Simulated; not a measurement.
## Charge state +1 of H_S in ZnS (F-43m)

Wanted: the geometry of H_S at charge +1 in ZnS (F-43m), and the states that it brings. We take a cell of 54 host atoms with 1 S taken out and 1 H put in.

Calculated with an electronic-structure code; plane-wave PAW DFT, r2SCAN; relaxation and single points of a defect supercell at fixed charge in a uniform background.

## (1) Set-up

The cell holds 54 atoms: 27 Zn, 26 S and 1 H. Its edges and angles: a = 11.435 Å, b = 11.435 Å, c = 11.435 Å, α = 60.0°, β = 60.0°, γ = 60.0°. It derives from ZnS (space group F-43m). Nearest the centre at fractional (0.250, 0.583, 0.583): H10 at 0.00 Å, Zn35 at 2.33 Å, Zn17 at 2.33 Å, Zn29 at 2.33 Å, Zn33 at 2.33 Å, S16 at 3.81 Å, S12 at 3.81 Å, S52 at 3.81 Å. The cell carries charge +1.

Structure file:

```xyz
54
Lattice="0.0000 8.0855 8.0855 8.0855 0.0000 8.0855 8.0855 8.0855 0.0000" Properties=species:S:1:pos:R:3 pbc="T T T"
Zn    0.0000    0.0000    0.0000
S     4.0427    4.0427    4.0427
Zn    2.6952    2.6952    0.0000
S     6.7379    6.7379    4.0427
Zn    5.3903    5.3903    0.0000
S     9.4331    9.4331    4.0427
Zn    2.6952    0.0000    2.6952
S     6.7379    4.0427    6.7379
Zn    5.3903    2.6952    2.6952
H     9.4331    6.7379    6.7379
Zn    8.0855    5.3903    2.6952
S    12.1282    9.4331    6.7379
Zn    5.3903    0.0000    5.3903
S     9.4331    4.0427    9.4331
Zn    8.0855    2.6952    5.3903
S    12.1282    6.7379    9.4331
Zn   10.7806    5.3903    5.3903
S    14.8234    9.4331    9.4331
Zn    0.0000    2.6952    2.6952
S     4.0427    6.7379    6.7379
Zn    2.6952    5.3903    2.6952
S     6.7379    9.4331    6.7379
Zn    5.3903    8.0855    2.6952
S     9.4331   12.1282    6.7379
Zn    2.6952    2.6952    5.3903
S     6.7379    6.7379    9.4331
Zn    5.3903    5.3903    5.3903
S     9.4331    9.4331    9.4331
Zn    8.0855    8.0855    5.3903
S    12.1282   12.1282    9.4331
Zn    5.3903    2.6952    8.0855
S     9.4331    6.7379   12.1282
Zn    8.0855    5.3903    8.0855
S    12.1282    9.4331   12.1282
Zn   10.7806    8.0855    8.0855
S    14.8234   12.1282   12.1282
Zn    0.0000    5.3903    5.3903
S     4.0427    9.4331    9.4331
Zn    2.6952    8.0855    5.3903
S     6.7379   12.1282    9.4331
Zn    5.3903   10.7806    5.3903
S     9.4331   14.8234    9.4331
Zn    2.6952    5.3903    8.0855
S     6.7379    9.4331   12.1282
Zn    5.3903    8.0855    8.0855
S     9.4331   12.1282   12.1282
Zn    8.0855   10.7806    8.0855
S    12.1282   14.8234   12.1282
Zn    5.3903    5.3903   10.7806
S     9.4331    9.4331   14.8234
Zn    8.0855    8.0855   10.7806
S    12.1282   12.1282   14.8234
Zn   10.7806   10.7806   10.7806
S    14.8234   14.8234   14.8234
```

Screening for the image-charge correction: ε∞ = 6.09, ε0 = 9.21, computed on the host (DFPT, PBEsol, on the r2SCAN cell), and a cell off the functional's own equilibrium shifts the ionic part.

The cell's shortest repeat is 11.4 Å.

## (2) Geometry, r2SCAN

Each atom starts 0.05 Å or so off its site in a random direction: a symmetric start keeps its symmetry, and would miss off-centre moves and Jahn–Teller distortions. Forces are taken at one point at (¼, ¼, ¼). The cell holds 1 electron fewer than the neutral one, with a uniform background that keeps it neutral on the whole.

qp1.relax/input.yaml

```yaml
crystal:
  lattice:
    - [0.0, 2.69516123, 2.69516123]
    - [2.69516123, 0.0, 2.69516123]
    - [2.69516123, 2.69516123, 0.0]
  atoms:
    - { symbol: Zn, position: [0.0, 0.0, 0.0] }
    - { symbol: S, position: [0.75, 0.75, 0.75] }
  supercell: [3, 3, 3]
  defects: [{ substitution: { at: 9, symbol: H } }]
total_charge: 1
basis:
  ecutwfc: 500
  xc_grid: 2
hamiltonian:
  xc: r2scan
  pseudopotentials: { kind: paw, paw: { folder: soft_1 } }
kpoints:
  mp_grid: { grid: [1, 1, 1], shift: [0.25, 0.25, 0.25] }
scf:
  occupations: { method: fixed }
  max_iter: 80
output:
  forces: true
  charged_corrections: { epsilon: 6.09, static_epsilon: 9.21 }
relax:
  f_tol: 0.02
  max_steps: 80
  random_displacement: { amplitude: 0.05, seed: 5279 }
checkpoint:
  write: "../qp1.relax.run"
  compress: false
  write_wavefunctions: true
  write_every: 100000
```

Started as:

```
dft run input.yaml --threads 4 --pin off --max-ram 15073MiB --backend cpu --events-out ev --progress --plain --runs-dir out
```

Numbers of over 12 decimals in the logs are rounded to 6 here.

Output:

```text
[... repeated set-up lines and file paths are left out, and long positions are rounded to six places ...]
Engine: dft, aarch64-unknown-linux-gnu
Pseudopotentials: kind: paw
Pseudopotential: Zn, paw, valence charge 12, recommended cutoff 500 eV (meta_gga), soft_1/Zn.paw
Pseudopotential: S, paw, valence charge 6, recommended cutoff 500 eV (meta_gga), soft_1/S.paw
Pseudopotential: H, paw, valence charge 1, recommended cutoff 500 eV (meta_gga), soft_1/H.paw
Functional definition: r2SCAN
  parameter k0 = 0.174
  parameter k1 = 0.065
  parameter a1 = 4.9479
  exchange = r2scan_x(k0 = k0, k1 = k1, a1 = a1)
  correlation = r2scan_c
Crystal: 54 atoms, lattice volume = 1057.178 Å³
Basis set: ecut = 500 eV, 26813 PW (Γ), exchange–correlation on 180×180×180 points (8 copies of the dense FFT grid, shifted against one another)
Bands: 294, of which v1, the nominal top of the filled ones, is band 240 counted from 1 (239 counted from 0)
Symmetry: 1 space group operations
k-points: 1
Non-local potential: Zn, projectors of the file, l = 0: 2, l = 1: 2, l = 2: 3, l = 3: 1
Non-local potential: S, projectors of the file, l = 0: 2, l = 1: 2, l = 2: 1
Non-local potential: H, projectors of the file, l = 0: 2, l = 1: 1
PAW form: soft (Blöchl's): semilocal exchange-correlation on the pseudo side does not see the compensation charge
PAW frozen core: Zn, regenerated for the run's functional (the file was generated under x = pbe(κ = 0.804, μ = 0.219515), c = pbe(β = 0.066725))
PAW frozen core: S, regenerated for the run's functional (the file was generated under x = pbe(κ = 0.804, μ = 0.219515), c = pbe(β = 0.066725))
PAW one-centre angular grid: Zn, 590 points (default); XC on 160 Gauss nodes
PAW one-centre angular grid: S, 302 points (default); XC on 160 Gauss nodes
PAW one-centre angular grid: H, 302 points (default); XC on 160 Gauss nodes
Initial density: superposition of atomic densities (chi_scale 0.1, normalization cell), built separately for each of the 2 bonded fragments (scf.initial_density.interfragment_charge_transfer: auto; true builds it for the cell as a whole; [...]
Initial wavefunctions: pseudopotential atomic-orbital guess
Functional: x = r2scan, c = r2scan; τ floored in thin density (d = 2e-4 eV/Å³)
SCF iter   1: F=—  HF=-113416.759529 eV  |F-HF|=—  |Δ(HF+E_count)|=         —  Δρ=6.13e-2  dr2=2.13e1  dr2_τ=3.89e-1  ethr=3.10e-3  ⟨swp⟩=5.0  Hψ=1069  notcnv=0  defer=50
preconditioner: auto → Resta (q_TF=auto, 2.392 Å⁻¹)  ε∞=5.4  [insulator: Δε(μ)=2.986 eV  Ē_g=11.969 eV  n_scr=258 (ndim 8)  ℏωp=25.0 eV  f_vac=0.001  ε∞_Penn≈5.4]
SCF iter   2: F=—  HF=-113413.511130 eV  |F-HF|=—  |Δ(HF+E_count)|=    3.25e0  Δρ=1.87e-2  dr2=3.16e0  dr2_τ=5.28e-2  ethr=3.10e-3  ⟨swp⟩=2.0  Hψ=538  notcnv=0  defer=50
SCF iter   3: F=—  HF=-113413.510276 eV  |F-HF|=—  |Δ(HF+E_count)|=   8.54e-4  Δρ=1.35e-2  dr2=1.40e0  dr2_τ=1.20e-2  ethr=6.58e-4  ⟨swp⟩=2.0  Hψ=538  notcnv=0  defer=50
SCF iter   4: F=—  HF=-113413.521209 eV  |F-HF|=—  |Δ(HF+E_count)|=   1.09e-2  Δρ=4.22e-3  dr2=1.16e-1  dr2_τ=1.32e-3  ethr=2.91e-4  ⟨swp⟩=2.0  Hψ=461  notcnv=0  defer=51
SCF iter   5: F=—  HF=-113413.549755 eV  |F-HF|=—  |Δ(HF+E_count)|=   2.85e-2  Δρ=1.40e-3  dr2=1.06e-2  dr2_τ=3.09e-4  ethr=2.42e-5  ⟨swp⟩=2.0  Hψ=518  notcnv=0  defer=52
SCF iter   6: F=—  HF=-113413.549069 eV  |F-HF|=—  |Δ(HF+E_count)|=   6.86e-4  Δρ=6.71e-4  dr2=2.56e-3  dr2_τ=2.97e-5  ethr=2.21e-6  ⟨swp⟩=2.0  Hψ=460  notcnv=0  defer=52
SCF iter   7: F=—  HF=-113413.550032 eV  |F-HF|=—  |Δ(HF+E_count)|=   9.63e-4  Δρ=2.08e-4  dr2=3.81e-4  dr2_τ=6.73e-6  ethr=5.33e-7  ⟨swp⟩=2.0  Hψ=460  notcnv=0  defer=52
SCF iter   8: F=—  HF=-113413.550137 eV  |F-HF|=—  |Δ(HF+E_count)|=   1.05e-4  Δρ=5.12e-5  dr2=1.46e-5  dr2_τ=2.90e-7  ethr=7.93e-8  ⟨swp⟩=2.0  Hψ=454  notcnv=0  defer=52
SCF iter   9: F=-113413.550144 eV  HF=-113413.550150 eV  |F-HF|=6.09e-6  |Δ(HF+E_count)|=   1.34e-5  Δρ=2.74e-5  dr2=3.99e-6  dr2_τ=5.84e-8  ethr=2.08e-9  ⟨swp⟩=5.0  Hψ=1120  notcnv=0
SCF 1 converged in 9 iterations: F = -113413.550144 eV  dr2 = 3.99e-6
  greatest PAW one-centre occupation: 0.984 electrons in one spin orbital (limit 2), on the Zn atom at site 34 (counted from 0), in its partial waves of l = 2
relax step   1: F+E_penalty+E_count = -113413.55014418 eV  Δ(F+E_penalty+E_count) = +0.000e0 eV  max|allowed force component| = 8.047e-1 eV/Å  Δτ_max = 0.0000 Å  (9 SCF iters, dr2 threshold 1.00e-5 eV, accepted)
[... the SCF cycles and remarks between the steps are left out from here to the last step ...]
relax step   2: F+E_penalty+E_count = -113414.05375042 eV  Δ(F+E_penalty+E_count) = -5.036e-1 eV  max|allowed force component| = 3.449e-1 eV/Å  Δτ_max = 0.0864 Å  (6 SCF iters, dr2 threshold 4.05e-5 eV, accepted)
relax step   3: F+E_penalty+E_count = -113414.20976511 eV  Δ(F+E_penalty+E_count) = -1.560e-1 eV  max|allowed force component| = 1.412e-1 eV/Å  Δτ_max = 0.0937 Å  (6 SCF iters, dr2 threshold 7.43e-6 eV, accepted)
relax step   4: F+E_penalty+E_count = -113414.25978857 eV  Δ(F+E_penalty+E_count) = -5.002e-2 eV  max|allowed force component| = 2.333e-1 eV/Å  Δτ_max = 0.1946 Å  (7 SCF iters, dr2 threshold 3.34e-6 eV, accepted)
relax step   5: F+E_penalty+E_count = -113414.36294427 eV  Δ(F+E_penalty+E_count) = -1.032e-1 eV  max|allowed force component| = 2.362e-1 eV/Å  Δτ_max = 0.1969 Å  (7 SCF iters, dr2 threshold 9.12e-6 eV, accepted)
relax step   6: F+E_penalty+E_count = -113414.46609841 eV  Δ(F+E_penalty+E_count) = -1.032e-1 eV  max|allowed force component| = 3.151e-1 eV/Å  Δτ_max = 0.1958 Å  (6 SCF iters, dr2 threshold 5.58e-5 eV, accepted)
relax step   7: F+E_penalty+E_count = -113414.52125156 eV  Δ(F+E_penalty+E_count) = -5.515e-2 eV  max|allowed force component| = 2.188e-1 eV/Å  Δτ_max = 0.1838 Å  (6 SCF iters, dr2 threshold 9.93e-5 eV, accepted)
relax step   8: F+E_penalty+E_count = -113414.56592780 eV  Δ(F+E_penalty+E_count) = -4.468e-2 eV  max|allowed force component| = 4.509e-2 eV/Å  Δτ_max = 0.1420 Å  (6 SCF iters, dr2 threshold 2.31e-5 eV, accepted)
relax step   9: F+E_penalty+E_count = -113414.56630051 eV  Δ(F+E_penalty+E_count) = -3.727e-4 eV  max|allowed force component| = 3.890e-2 eV/Å  Δτ_max = 0.0403 Å  (9 SCF iters, accepted)
SCF iter   1: F=—  HF=-113414.557866 eV  |F-HF|=—  |Δ(HF+E_count)|=         —  Δρ=6.69e-4  dr2=3.31e-3  dr2_τ=9.31e-3  ethr=5.76e-6  ⟨swp⟩=6.0  Hψ=716  notcnv=0  defer=52
SCF iter   2: F=—  HF=-113414.566758 eV  |F-HF|=—  |Δ(HF+E_count)|=   8.89e-3  Δρ=3.37e-4  dr2=6.09e-4  dr2_τ=1.83e-5  ethr=6.89e-7  ⟨swp⟩=3.0  Hψ=564  notcnv=0  defer=52
SCF iter   3: F=—  HF=-113414.566831 eV  |F-HF|=—  |Δ(HF+E_count)|=   7.28e-5  Δρ=1.16e-4  dr2=1.12e-4  dr2_τ=2.35e-6  ethr=1.27e-7  ⟨swp⟩=2.0  Hψ=430  notcnv=0  defer=51
SCF iter   4: F=—  HF=-113414.566848 eV  |F-HF|=—  |Δ(HF+E_count)|=   1.62e-5  Δρ=5.62e-5  dr2=2.49e-5  dr2_τ=2.12e-7  ethr=2.33e-8  ⟨swp⟩=2.0  Hψ=458  notcnv=0  defer=50
SCF iter   5: F=—  HF=-113414.567475 eV  |F-HF|=—  |Δ(HF+E_count)|=   6.27e-4  Δρ=1.68e-5  dr2=6.26e-6  dr2_τ=6.04e-8  ethr=5.18e-9  ⟨swp⟩=2.0  Hψ=458  notcnv=0  defer=50
SCF iter   6: F=—  HF=-113414.567475 eV  |F-HF|=—  |Δ(HF+E_count)|=   1.49e-7  Δρ=4.19e-6  dr2=2.66e-7  dr2_τ=5.43e-9  ethr=1.30e-9  ⟨swp⟩=2.0  Hψ=483  notcnv=0  defer=50
SCF iter   7: F=-113414.567475 eV  HF=-113414.567475 eV  |F-HF|=1.19e-7  |Δ(HF+E_count)|=   1.27e-7  Δρ=3.76e-6  dr2=9.75e-8  dr2_τ=1.16e-9  ethr=2.08e-11  ⟨swp⟩=5.0  Hψ=1189  notcnv=0
SCF 10 converged in 7 iterations: F = -113414.567475 eV  dr2 = 9.75e-8
relax step  10: F+E_penalty+E_count = -113414.56747455 eV  Δ(F+E_penalty+E_count) = -1.174e-3 eV  max|allowed force component| = 1.767e-2 eV/Å  Δτ_max = 0.0156 Å  (7 SCF iters, accepted)
NSCF: frozen V_eff on 1 k-points
the band table was solved once a step of the walk had ended and its energy, with any forces and stress, was formed, with the checks that follow a solve (1349 applications of the Hamiltonian). They found nothing against the state; [...]
iter 1 solved again at ethr=2.02e-11 eV; its pass at ethr=3.10e-3 eV (dr2=9.71e-8 eV) is discarded
SCF iter   1: F=—  HF=-113414.567475 eV  |F-HF|=—  |Δ(HF+E_count)|=         —  Δρ=3.76e-6  dr2=9.75e-8  dr2_τ=1.16e-9  ethr=2.02e-11  ⟨swp⟩=1.0  Hψ=819  notcnv=0
SCF iter   2: F=-113414.567475 eV  HF=-113414.567475 eV  |F-HF|=9.53e-9  |Δ(HF+E_count)|=   2.91e-8  Δρ=1.50e-6  dr2=2.27e-8  dr2_τ=4.52e-10  ethr=2.02e-11  ⟨swp⟩=5.0  Hψ=1002  notcnv=0
SCF 11 converged in 2 iterations: F = -113414.567475 eV  dr2 = 2.27e-8
NSCF: frozen V_eff on 1 k-points
the band table was solved once a step of the walk had ended and its energy, with any forces and stress, was formed, with the checks that follow a solve (915 applications of the Hamiltonian). They found nothing against the state; [...]
SCF converged after 2 iterations
Free energy (F): -113414.567475 eV
Harris-Foulkes:  -113414.567475 eV  (|F-HF|=9.53e-9)
Internal energy: -113414.567475 eV  (E = F + TS)
E sigma→0 (E₀):  -113414.567475 eV
Fermi energy:    5.341958 eV
--- Per-component energies (eV) ---
  E_band       = -120.650721
  E_kinetic    = 6698.902457
  E_local      = -61778.461633  (includes V_loc(G=0)·N_el)
  E_nonlocal   = 23203.582746
  E_hartree    = 23659.253533
  E_xc         = -4070.670492
  E_vxc        = -3700.795916  (∫ρ·V_xc dr)
  E_paw        = -67782.853501  (= ΣΔE_a)
  E_vpaw       = -12041.932417  (= ΣTr[D̂ρ^β])
  E_aug_tail   = 0.001841  (compensation charges beyond the density's cutoff)
  E_vtau       = 179.551317  (kinetic-family band-sum trace: ∫τ·v_τ [+ j·A + Jᵃ·Aᵃ] dr)
  E_ewald      = -33336.537836
  E_core_change = -7.784590  (= ΣΔE_core)
  E_smearing   = -0.000000  (= −TS)
  E_closure    = 0.000000  (closes the sum)
  E_deformation_potential = 11.725829  (in the stress; not in F)
  Σ components = -113414.567475   (vs F -113414.567475, Δ=0.00e0)
--- Forces (eV/Å), atoms counted from 1 ---
  atom   1  Zn    -0.00429138    -0.01759867    -0.01708590
  atom   2  S      0.00510256     0.01503904     0.01238669
  [... 7 atoms left out ...]
  atom  10  H      0.00143239     0.00148664    -0.00205748
  [... 1 atom left out ...]
  atom  12  S     -0.00323594     0.00772500     0.00729706
  [... 3 atoms left out ...]
  atom  16  S      0.00037459     0.00974467     0.00909835
  atom  17  Zn    -0.00705648    -0.00650184    -0.00580142
  [... 10 atoms left out ...]
  atom  28  S     -0.00322362     0.00805647     0.00560495
  atom  29  Zn    -0.00710339    -0.01434599    -0.00963506
  [... 3 atoms left out ...]
  atom  33  Zn     0.00319118    -0.00574166    -0.00958175
  [... 1 atom left out ...]
  atom  35  Zn     0.01110622    -0.00183800    -0.00025037
  [... 12 atoms left out ...]
  atom  48  S      0.00421472     0.01054389     0.00882947
  [... 3 atoms left out ...]
  atom  52  S      0.00750627     0.01096559     0.00874189
  [... 2 atoms left out ...]
  max |Σ_I F_I| component: 2.10e-4 eV/Å
--- Charged-cell corrections in eV (Makov–Payne, q = +1.000 e, ε = 9.210) ---
  F (periodic)     = -113414.567475  (uncorrected; the corrections below are reported, never added to it)
  E_corr1          = +0.221642  (monopole, q²α_M/2εL)
  F Makov-Payne    = -113414.345832  (F + E_corr1; no measured alignment; for a localised charge, not one spread in a band: unchecked)
  no potential alignment in this run, which stands beside a crystal: run the host's input off dft write-host-input, and read the two finished runs by dft place-levels (neither reads a slab, a wire or a sheet, whose cell leaves a vacuum)
--- Band table (eV) ---
  k-point 0: bands = ["-8.2181", "-7.8590", "-7.6919", "-7.6669", [... 286 left out ...] "12.5787", "12.7061", "12.7714", "12.7917"]
--- Relaxed structure (10 steps of the walk, 10 accepted, 0 SCFs on fresh bases) ---
  F+E_penalty+E_count = -113414.56747455 eV   max|allowed force component| = 1.767e-2 eV/Å
  atoms:
    - { symbol: Zn, position: [-6.962642922665461e-5, 0.000417, -0.000676] }
    - { symbol: S, position: [0.248110, 0.250954, 0.250087] }
    [... 7 atoms left out ...]
    - { symbol: H, position: [0.208905, 0.542656, 0.623638] }
    [... 1 atom left out ...]
    - { symbol: S, position: [0.248826, 0.582609, 0.918173] }
    [... 3 atoms left out ...]
    - { symbol: S, position: [0.249532, 0.921799, 0.581406] }
    - { symbol: Zn, position: [0.019896, 0.645551, 0.666692] }
    [... 10 atoms left out ...]
    - { symbol: S, position: [0.588130, 0.583300, 0.581342] }
    - { symbol: Zn, position: [0.311949, 0.353609, 0.666711] }
    [... 3 atoms left out ...]
    - { symbol: Zn, position: [0.350969, 0.684607, 0.281004] }
    [... 1 atom left out ...]
    - { symbol: Zn, position: [0.352491, 0.686002, 0.682817] }
    [... 12 atoms left out ...]
    - { symbol: S, position: [0.920448, 0.580215, 0.915952] }
    [... 3 atoms left out ...]
    - { symbol: S, position: [0.924506, 0.902401, 0.586340] }
    [... 2 atoms left out ...]
```

It took 4 min on 4 threads of Arm Neoverse V2, shared host; peak memory 2.8 GiB; 16 min of CPU time.

The steps of the relaxation:

| step | energy less that of the first step (eV) | largest force component (eV/Å) |
| --- | --- | --- |
| 1 | 0.0000 | 0.8047 |
| 2 | -0.5036 | 0.3449 |
| 3 | -0.6596 | 0.1412 |
| 4 | -0.7096 | 0.2333 |
| 5 | -0.8128 | 0.2362 |
| 6 | -0.9160 | 0.3151 |
| 7 | -0.9711 | 0.2188 |
| 8 | -1.0158 | 0.0451 |
| 9 | -1.0162 | 0.0389 |
| 10 | -1.0173 | 0.0177 |

The atoms that moved most (Å, from the sites as typed, ahead of the random displacement, the mean shift of all atoms taken out):

| atom | dx | dy | dz | length |
| --- | --- | --- | --- | --- |
| H10 | -0.002 | -0.002 | -0.659 | 0.659 |
| Zn35 | 0.288 | 0.289 | 0.313 | 0.515 |
| Zn33 | -0.277 | -0.277 | 0.290 | 0.487 |
| Zn17 | -0.169 | 0.165 | -0.008 | 0.237 |
| Zn29 | 0.165 | -0.169 | -0.007 | 0.236 |
| S22 | 0.093 | -0.091 | -0.050 | 0.139 |
| S52 | -0.090 | 0.092 | -0.050 | 0.138 |
| Zn23 | 0.042 | 0.010 | 0.059 | 0.073 |

The largest force component ends at 0.0177 eV/Å, within the tolerance of 0.02 eV/Å. The energy fell by 1.02 eV, counted from the randomly displaced start.

Neighbours of H10 at the end:

```csv
atom,distance (Å)
Zn17,1.808
Zn29,1.809
Zn33,3.246
Zn35,3.279
S4,3.345
S46,3.346
S6,3.351
S48,3.351
```

(Continued in part 2 of 2.)

[Logs are printed without paths, hosts, clocks, repeated set-up lines and the standing remarks that a program may print on its own settings, such as how far it seeks lower states.]

[Hosts, paths, dates, database ids (printed as entryN), source tags and the programs' standing remarks are cut or masked in the printed files.]

[A defect's name tells the site on which it was built; relaxed atoms can leave that site.]

[For some hosts the program warned that the k-mesh of the response run may be too coarse for force constants and the static dielectric constant; such warnings are not shown here.]
